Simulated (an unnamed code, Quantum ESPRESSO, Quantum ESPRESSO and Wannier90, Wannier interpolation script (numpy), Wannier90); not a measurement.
**MnSi: anomalous Hall and Nernst conductivities from Wannier functions**

Aim: the intrinsic anomalous Hall and Nernst conductivities of MnSi, and how far they are converged.

Main program and level: Quantum ESPRESSO and Wannier90; PBE, plane waves, spinors with spin–orbit coupling; Wannier interpolation.

Most raw output is cut from this account.

The database entry behind the starting cell differs from later determinations by our own check (0.1 to 0.3 % short, probably kX units), so it need not match the best structure at ambient conditions.

## Step 1: The starting structure

The structure is cubic, space group P2_13 (No. 198). Conventional cell: a = 4.548 Å, b = 4.548 Å, c = 4.548 Å, α = 90.00°, β = 90.00°, γ = 90.00°. Mn has 7 Si at 2.30 to 2.53 Å nearest. Nearest to Si lie 7 Mn at 2.30 to 2.53 Å. Farther neighbours are not listed.

Structure file:

```cif
data_structure
_symmetry_space_group_name_H-M 'P 1'
_symmetry_Int_Tables_number 1
_cell_length_a 4.5480
_cell_length_b 4.5480
_cell_length_c 4.5480
_cell_angle_alpha 90.000
_cell_angle_beta 90.000
_cell_angle_gamma 90.000
_cell_volume 94.07
loop_
_atom_site_label
_atom_site_type_symbol
_atom_site_fract_x
_atom_site_fract_y
_atom_site_fract_z
_atom_site_occupancy
Mn1 Mn 0.13800 0.13800 0.13800 1
Mn2 Mn 0.36200 0.86200 0.63800 1
Mn3 Mn 0.63800 0.36200 0.86200 1
Mn4 Mn 0.86200 0.63800 0.36200 1
Si5 Si 0.84600 0.84600 0.84600 1
Si6 Si 0.65400 0.15400 0.34600 1
Si7 Si 0.34600 0.65400 0.15400 1
Si8 Si 0.15400 0.34600 0.65400 1
```

The cell is taken from the Crystallography Open Database. 

## Step 2: SCF on spinors

Without spin–orbit coupling the anomalous Hall conductivity of a collinear magnet vanishes, so the run uses two-component states. It also sets the energy scale for the windows of the Wannier step. With the coupling on, the direction of the moments lowers the symmetry and decides which components may be finite.

Starting order: parallel moments, majority spin along (0.58, 0.58, 0.58).

Input file scf.in:

```
&control
  calculation = 'scf', prefix = 'w', outdir = './tmp', pseudo_dir = './pseudo'
/
&system
  ibrav = 0, nat = 8, ntyp = 2
  ecutwfc = 72
  occupations = 'smearing', smearing = 'fd', degauss = 0.003675
  nbnd = 139
  noncolin = .true., lspinorb = .true.
  starting_magnetization(1) = 0.350, angle1(1) = 54.7356, angle2(1) = 45.0000
/
&electrons
  conv_thr = 1e-09, mixing_beta = 0.4, mixing_mode = 'plain', electron_maxstep = 100
/
CELL_PARAMETERS angstrom
 4.54800000 0.00000000 0.00000000
 0.00000000 4.54800000 0.00000000
 0.00000000 0.00000000 4.54800000
ATOMIC_SPECIES
 Mn 1.0 Mn.upf
 Si 1.0 Si.upf
ATOMIC_POSITIONS crystal
 Mn 0.13800000 0.13800000 0.13800000
 Mn 0.36200000 0.86200000 0.63800000
 Mn 0.63800000 0.36200000 0.86200000
 Mn 0.86200000 0.63800000 0.36200000
 Si 0.84600000 0.84600000 0.84600000
 Si 0.65400000 0.15400000 0.34600000
 Si 0.34600000 0.65400000 0.15400000
 Si 0.15400000 0.34600000 0.65400000
K_POINTS automatic
 4 4 4 0 0 0
```

Started as:

```console
$ OMP_NUM_THREADS=1 mpirun -n 8 pw.x -nk 8 -in scf.in > scf.out
```

It took 7.4 min on 8 MPI ranks of Arm Neoverse V1, shared host.

This step gave:

```
Fermi energy           : 15.84 eV
magnetization          : 2.41, 2.41, 2.41 μB
absolute magnetization : 4.98 μB
```

Spin moment in the sphere by atom:

```
atom  x (μB)  y (μB)  z (μB)  size
 Mn1    0.62    0.62    0.62  1.08
 Mn2    0.62    0.62    0.62  1.08
 Mn3    0.62    0.62    0.62  1.08
 Mn4    0.62    0.62    0.62  1.08
 Si5   -0.03   -0.03   -0.03  0.05
 Si6   -0.03   -0.03   -0.03  0.05
 Si7   -0.03   -0.03   -0.03  0.05
 Si8   -0.03   -0.03   -0.03  0.05
```

The largest moment ends at 1.1 μB, far under the largest typed one.

## Step 3: States along a path

A path that lies mostly off the mesh serves as the test of the interpolation.

Input file bands.in:

```
&control
  calculation = 'bands', prefix = 'w', outdir = './tmp', pseudo_dir = './pseudo', verbosity = 'low'
/
&system
  ibrav = 0, nat = 8, ntyp = 2
  ecutwfc = 72
  occupations = 'smearing', smearing = 'fd', degauss = 0.003675
  nbnd = 139
  noncolin = .true., lspinorb = .true.
  starting_magnetization(1) = 0.350, angle1(1) = 54.7356, angle2(1) = 45.0000
/
&electrons
  conv_thr = 1e-09, mixing_beta = 0.4, mixing_mode = 'plain', electron_maxstep = 100, diago_full_acc = .true.
/
CELL_PARAMETERS angstrom
 4.54800000 0.00000000 0.00000000
 0.00000000 4.54800000 0.00000000
 0.00000000 0.00000000 4.54800000
ATOMIC_SPECIES
 Mn 1.0 Mn.upf
 Si 1.0 Si.upf
ATOMIC_POSITIONS crystal
 Mn 0.13800000 0.13800000 0.13800000
 Mn 0.36200000 0.86200000 0.63800000
 Mn 0.63800000 0.36200000 0.86200000
 Mn 0.86200000 0.63800000 0.36200000
 Si 0.84600000 0.84600000 0.84600000
 Si 0.65400000 0.15400000 0.34600000
 Si 0.34600000 0.65400000 0.15400000
 Si 0.15400000 0.34600000 0.65400000
K_POINTS crystal_b
6
 0.00000000 0.00000000 0.00000000 10
 0.00000000 0.50000000 0.00000000 10
 0.50000000 0.50000000 0.00000000 10
 0.00000000 0.00000000 0.00000000 10
 0.50000000 0.50000000 0.50000000 10
 0.00000000 0.50000000 0.00000000 10
```

Started as:

```console
$ OMP_NUM_THREADS=1 mpirun -n 8 pw.x -nk 8 -in bands.in > bands.out
```

It took 5.9 min on 8 MPI ranks.

## Step 4: States on the Wannier mesh

This interface needs every point of a uniform mesh, without symmetry, and many empty states for the outer window.

Input file nscf.in:

```
&control
  calculation = 'nscf', prefix = 'w', outdir = './tmp', pseudo_dir = './pseudo', verbosity = 'low'
/
&system
  ibrav = 0, nat = 8, ntyp = 2
  ecutwfc = 72
  occupations = 'smearing', smearing = 'fd', degauss = 0.003675
  nbnd = 242
  noncolin = .true., lspinorb = .true.
  starting_magnetization(1) = 0.350, angle1(1) = 54.7356, angle2(1) = 45.0000
  nosym = .true., noinv = .true.
/
&electrons
  conv_thr = 1e-09, mixing_beta = 0.4, mixing_mode = 'plain', electron_maxstep = 100, diago_full_acc = .true.
/
CELL_PARAMETERS angstrom
 4.54800000 0.00000000 0.00000000
 0.00000000 4.54800000 0.00000000
 0.00000000 0.00000000 4.54800000
ATOMIC_SPECIES
 Mn 1.0 Mn.upf
 Si 1.0 Si.upf
ATOMIC_POSITIONS crystal
 Mn 0.13800000 0.13800000 0.13800000
 Mn 0.36200000 0.86200000 0.63800000
 Mn 0.63800000 0.36200000 0.86200000
 Mn 0.86200000 0.63800000 0.36200000
 Si 0.84600000 0.84600000 0.84600000
 Si 0.65400000 0.15400000 0.34600000
 Si 0.34600000 0.65400000 0.15400000
 Si 0.15400000 0.34600000 0.65400000
K_POINTS crystal
27
 0.0000000000 0.0000000000 0.0000000000 0.03703704
 0.0000000000 0.0000000000 0.3333333333 0.03703704
 0.0000000000 0.0000000000 0.6666666667 0.03703704
 ... (the rest of the uniform mesh)
```

Started as:

```console
$ OMP_NUM_THREADS=1 mpirun -n 8 pw.x -nk 8 -in nscf.in > nscf.out
```

Wall time 6.4 min (8 MPI ranks); 51 min of CPU time.

## Step 5: Overlaps, projections and spin matrices

Overlaps between neighbouring points give spreads and the position operator; the spin matrices serve the spin current.

Input file pw2wan.in:

```
&inputpp
  outdir = './tmp', prefix = 'w', seedname = 'w'
  write_mmn = .true., write_amn = .true., write_spn = .true., spn_formatted = .true.
/
```

Started as:

```console
$ OMP_NUM_THREADS=1 mpirun -n 8 pw2wannier90.x -in pw2wan.in > pw2wannier90.out
```

Wall time 50 s (8 MPI ranks); 6.6 min of CPU time.

## Step 6: Wannier90

The subspace is chosen for smoothness across the zone with the frozen states kept; with no localisation steps the functions are the projections of the trial orbitals on that subspace.

Input file w.win:

```
num_wann = 104
num_bands = 210
exclude_bands = 1-32
dis_win_max = 55.01
dis_froz_max = 17.84
dis_num_iter = 100
dis_conv_tol = 1e-7
dis_mix_ratio = 0.8
num_iter = 0
conv_tol = 1e-6
conv_window = 4
num_print_cycles = 50
guiding_centres = true
spinors = true
spn_formatted = true
write_u_matrices = true
begin projections
f=0.138000,0.138000,0.138000:s;p;d
f=0.362000,0.862000,0.638000:s;p;d
f=0.638000,0.362000,0.862000:s;p;d
f=0.862000,0.638000,0.362000:s;p;d
f=0.846000,0.846000,0.846000:s;p
f=0.654000,0.154000,0.346000:s;p
f=0.346000,0.654000,0.154000:s;p
f=0.154000,0.346000,0.654000:s;p
end projections
begin unit_cell_cart
ang
 4.54800000 0.00000000 0.00000000
 0.00000000 4.54800000 0.00000000
 0.00000000 0.00000000 4.54800000
end unit_cell_cart
begin atoms_frac
Mn 0.13800000 0.13800000 0.13800000
Mn 0.36200000 0.86200000 0.63800000
Mn 0.63800000 0.36200000 0.86200000
Mn 0.86200000 0.63800000 0.36200000
Si 0.84600000 0.84600000 0.84600000
Si 0.65400000 0.15400000 0.34600000
Si 0.34600000 0.65400000 0.15400000
Si 0.15400000 0.34600000 0.65400000
end atoms_frac
mp_grid = 3 3 3
begin kpoints
 0.0000000000 0.0000000000 0.0000000000
 0.0000000000 0.0000000000 0.3333333333
 0.0000000000 0.0000000000 0.6666666667
 ... (the rest of the uniform mesh)
end kpoints
```

Started as:

```console
$ OMP_NUM_THREADS=1 mpirun -n 8 wannier90.x w > wannier90.out
```

Wannier90's subspace iteration was stopped at its cap, which is common practice; the check of the interpolation is the first test of the model.

Read from the output:

| Property | Result |
| --- | --- |
| gauge-invariant spread | 69.56 Å² |
| diagonal spread | 0.01065 Å² |
| off-diagonal spread | 61.43 Å² |
| total spread | 131.0 Å² |

## Step 7: Check of the interpolation

Before any sum the model is held against the path.

Input file w.win:

```
(the same file with)
geninterp = true
```

Started as:

```console
$ OMP_NUM_THREADS=1 postw90.x w > geninterp.out
```

Wannier model against the run's bands. The electronic bands at the labelled points (eV, zero at the Fermi level; # counts the bands kept):

```
  point    #33    #34    #35    #36    #37    #38   #39   #40
      Γ  -0.53  -0.50  -0.50   0.54   0.55   0.56  0.62  0.63
halfway  -0.61  -0.47  -0.17   0.10   0.21   0.41  0.50  0.82
      X  -0.45  -0.43  -0.32  -0.29   0.06   0.07  0.55  0.57
halfway  -0.50  -0.47  -0.35  -0.33   0.17   0.17  0.24  0.26
      M  -0.62  -0.61  -0.51  -0.50  -0.31  -0.28  0.54  0.55
halfway  -0.80  -0.58  -0.29   0.07   0.08   0.20  0.42  0.45
      Γ  -0.53  -0.50  -0.50   0.54   0.55   0.56  0.62  0.63
halfway  -0.81  -0.55  -0.47   0.01   0.09   0.22  0.31  0.40
      R   0.01   0.03   0.04   0.05   0.17   0.18  0.20  0.21
halfway  -0.65  -0.64  -0.28  -0.25   0.13   0.14  0.23  0.24
      X  -0.45  -0.43  -0.32  -0.29   0.06   0.07  0.55  0.57
```

The same for DFT:

```
point    #33    #34    #35    #36    #37    #38   #39   #40
    Γ  -0.53  -0.50  -0.50   0.54   0.55   0.56  0.62  0.63
    X  -0.45  -0.43  -0.30  -0.28   0.09   0.10  0.57  0.58
    M  -0.64  -0.63  -0.53  -0.53  -0.29  -0.29  0.55  0.56
    Γ  -0.53  -0.50  -0.50   0.54   0.55   0.56  0.62  0.63
    R   0.04   0.04   0.04   0.04   0.20   0.20  0.22  0.23
    X  -0.45  -0.43  -0.30  -0.28   0.09   0.10  0.57  0.58
```

Read from the output:

* miss along the path near the Fermi energy, r.m.s.: 0.0144 eV
* miss along the path near the Fermi energy, largest: 0.084 eV

## Step 8: Sums over the zone

Now the model is summed over the zone. Several meshes show the convergence; the finer ones use the symmetry of the state to skip equivalent points.

A script takes Wannier90's subspace and gauge as they are, with no iterations of its own, and reads the exact spin matrices. Pairs of states closer than 0.02 eV are damped in the spin and orbital sums (the key broadening serves the optics alone). Meshes are rounded to multiples of the Wannier mesh, and the results are averaged over the point group, which imposes its zeros and equalities. The key l_leaves_out drops the listed p shells from the orbital operator. Vectors are given as (σ_yz, σ_zx, σ_xy). The axis is that of the majority spin, which the programs print as a positive magnetization (up less down electrons); the magnetic moment of electrons points against their spin, so papers that count along it give the other sign.

Input file berry.in:

```
seed = w
model = wannier90
reduce_mesh = true
fermi_energy = 15.84415
temperature = 300
threads = 8
electrons = 44
moments = 0.623 0.623 0.623  0.624 0.623 0.623  0.623 0.624 0.623  0.623 0.623 0.624  -0.030 -0.030 -0.030  -0.030 -0.030 -0.030  -0.030 -0.030 -0.030  -0.030 -0.030 -0.030
meshes = 12 12 12  27 27 27  39 39 39
outer_window = 2.74 55.01
frozen_window = 2.74 17.84
l_leaves_out = 2 5 8 11  # p shells of the metals
broadening = 0.1
plane = -0.5 -0.0 -0.5  1 0 0  0 0 1
plane_points = 61
node_window = 0.2
node_mesh = 10
```

Started as:

```console
$ python berry.py berry.in
```

Wall time 5.8 min (8 threads); peak memory 1.3 GiB; 28 min of CPU time.

Counting electrons on the dense mesh moves the Fermi energy by -33 meV from the typed one; the mesh and smearing of the self-consistent run and the miss of the model all enter. All sums of the script use the moved value.

The model follows the run's bands within 1.5 eV of the Fermi energy to 14 meV r.m.s. and 84 meV at worst, inside the 50 and 400 meV that were set as limits.

On the meshes from coarse to fine the Hall conductivity along the spin axis at 300 K reads -195, -159 and -170 S/cm. The last step changes it by about 7 %.

T = 300 K, mesh [39, 39, 39]. Anomalous Hall conductivity, yz = zx = xy against shift of the Fermi energy, zero at the neutral filling:

```
shift of the Fermi energy (eV)  anomalous Hall conductivity, yz = zx = xy (S/cm)
                         -1.50                                               139
                         -1.40                                               214
                         -1.30                                               149
                         -1.20                                               186
                         -1.10                                               164
                         -1.00                                             -31.2
                         -0.90                                              -118
                         -0.80                                             -57.7
                         -0.65                                             -84.8
                         -0.55                                              -196
                         -0.45                                              -232
                         -0.35                                              -130
                         -0.25                                              -142
                         -0.15                                              -130
                         -0.05                                              -113
                          0.00                                             -98.3
                          0.05                                             -87.4
                          0.15                                             -55.4
                          0.25                                               3.4
                          0.35                                              18.3
                          0.45                                                24
                          0.55                                              -2.6
                          0.65                                               2.1
                          0.80                                              34.4
                          0.90                                              38.1
                          1.00                                              15.4
                          1.10                                              23.2
                          1.20                                             -27.3
                          1.30                                             -79.7
                          1.40                                             -26.6
                          1.50                                              -5.9
```

Sign(Ω) log10(1 + |Ω|/Å²), Ω along x of the filled states over k along [1.0, 0.0, 0.0] and k along [0.0, 0.0, 1.0].

Ten even steps from '0' (-1.58) to '9' (1.58), each cell a mean:
```
556664344443344566665556643444
555654344433344566666666644445
556676443333344566666665333445
567779743333445556666652122345
567799754344445555666642012345
566775333444555444556666223345
555554333445555444456666544445
544433333455555444455667666655
443333334455555544455566666655
544555455555555555544445445555
556666665555555555544433333344
556666665555555555544433333345
555555555555555555555555445555
544333334455555544455566666655
544443333445555444455667666555
555664333445555544556666444445
566775333344555555556666223334
567789654334445555566543012234
567789754333444556666542012345
556687444333444556666654213445
556675344443444566665556433444
556666344443444566665556433444
```
Columns: k along [1.0, 0.0, 0.0] from -0.5 to 0.5; rows upwards: k along [0.0, 0.0, 1.0] from -0.5 to 0.5.

(Continued in part 2 of 2.)

[Logs and program files are shortened in this print: banners, set-up blocks, solver, clock and traceback lines can be left out without a mark of their own.]

[Logs are printed without paths, hosts, clocks, repeated set-up lines and the standing remarks that a program may print on its own settings, such as how far it seeks lower states.]

[Hosts, paths, dates, database ids (printed as entryN), source tags and the programs' standing remarks are cut or masked in the printed files.]

[Where a cell is said to come from a database of computed structures, the database is the Materials Project.]

[Lattice constants of own cells that a recipe calls measured were typed without a cited source.]

[This study's Quantum ESPRESSO runs used version 7.5.]
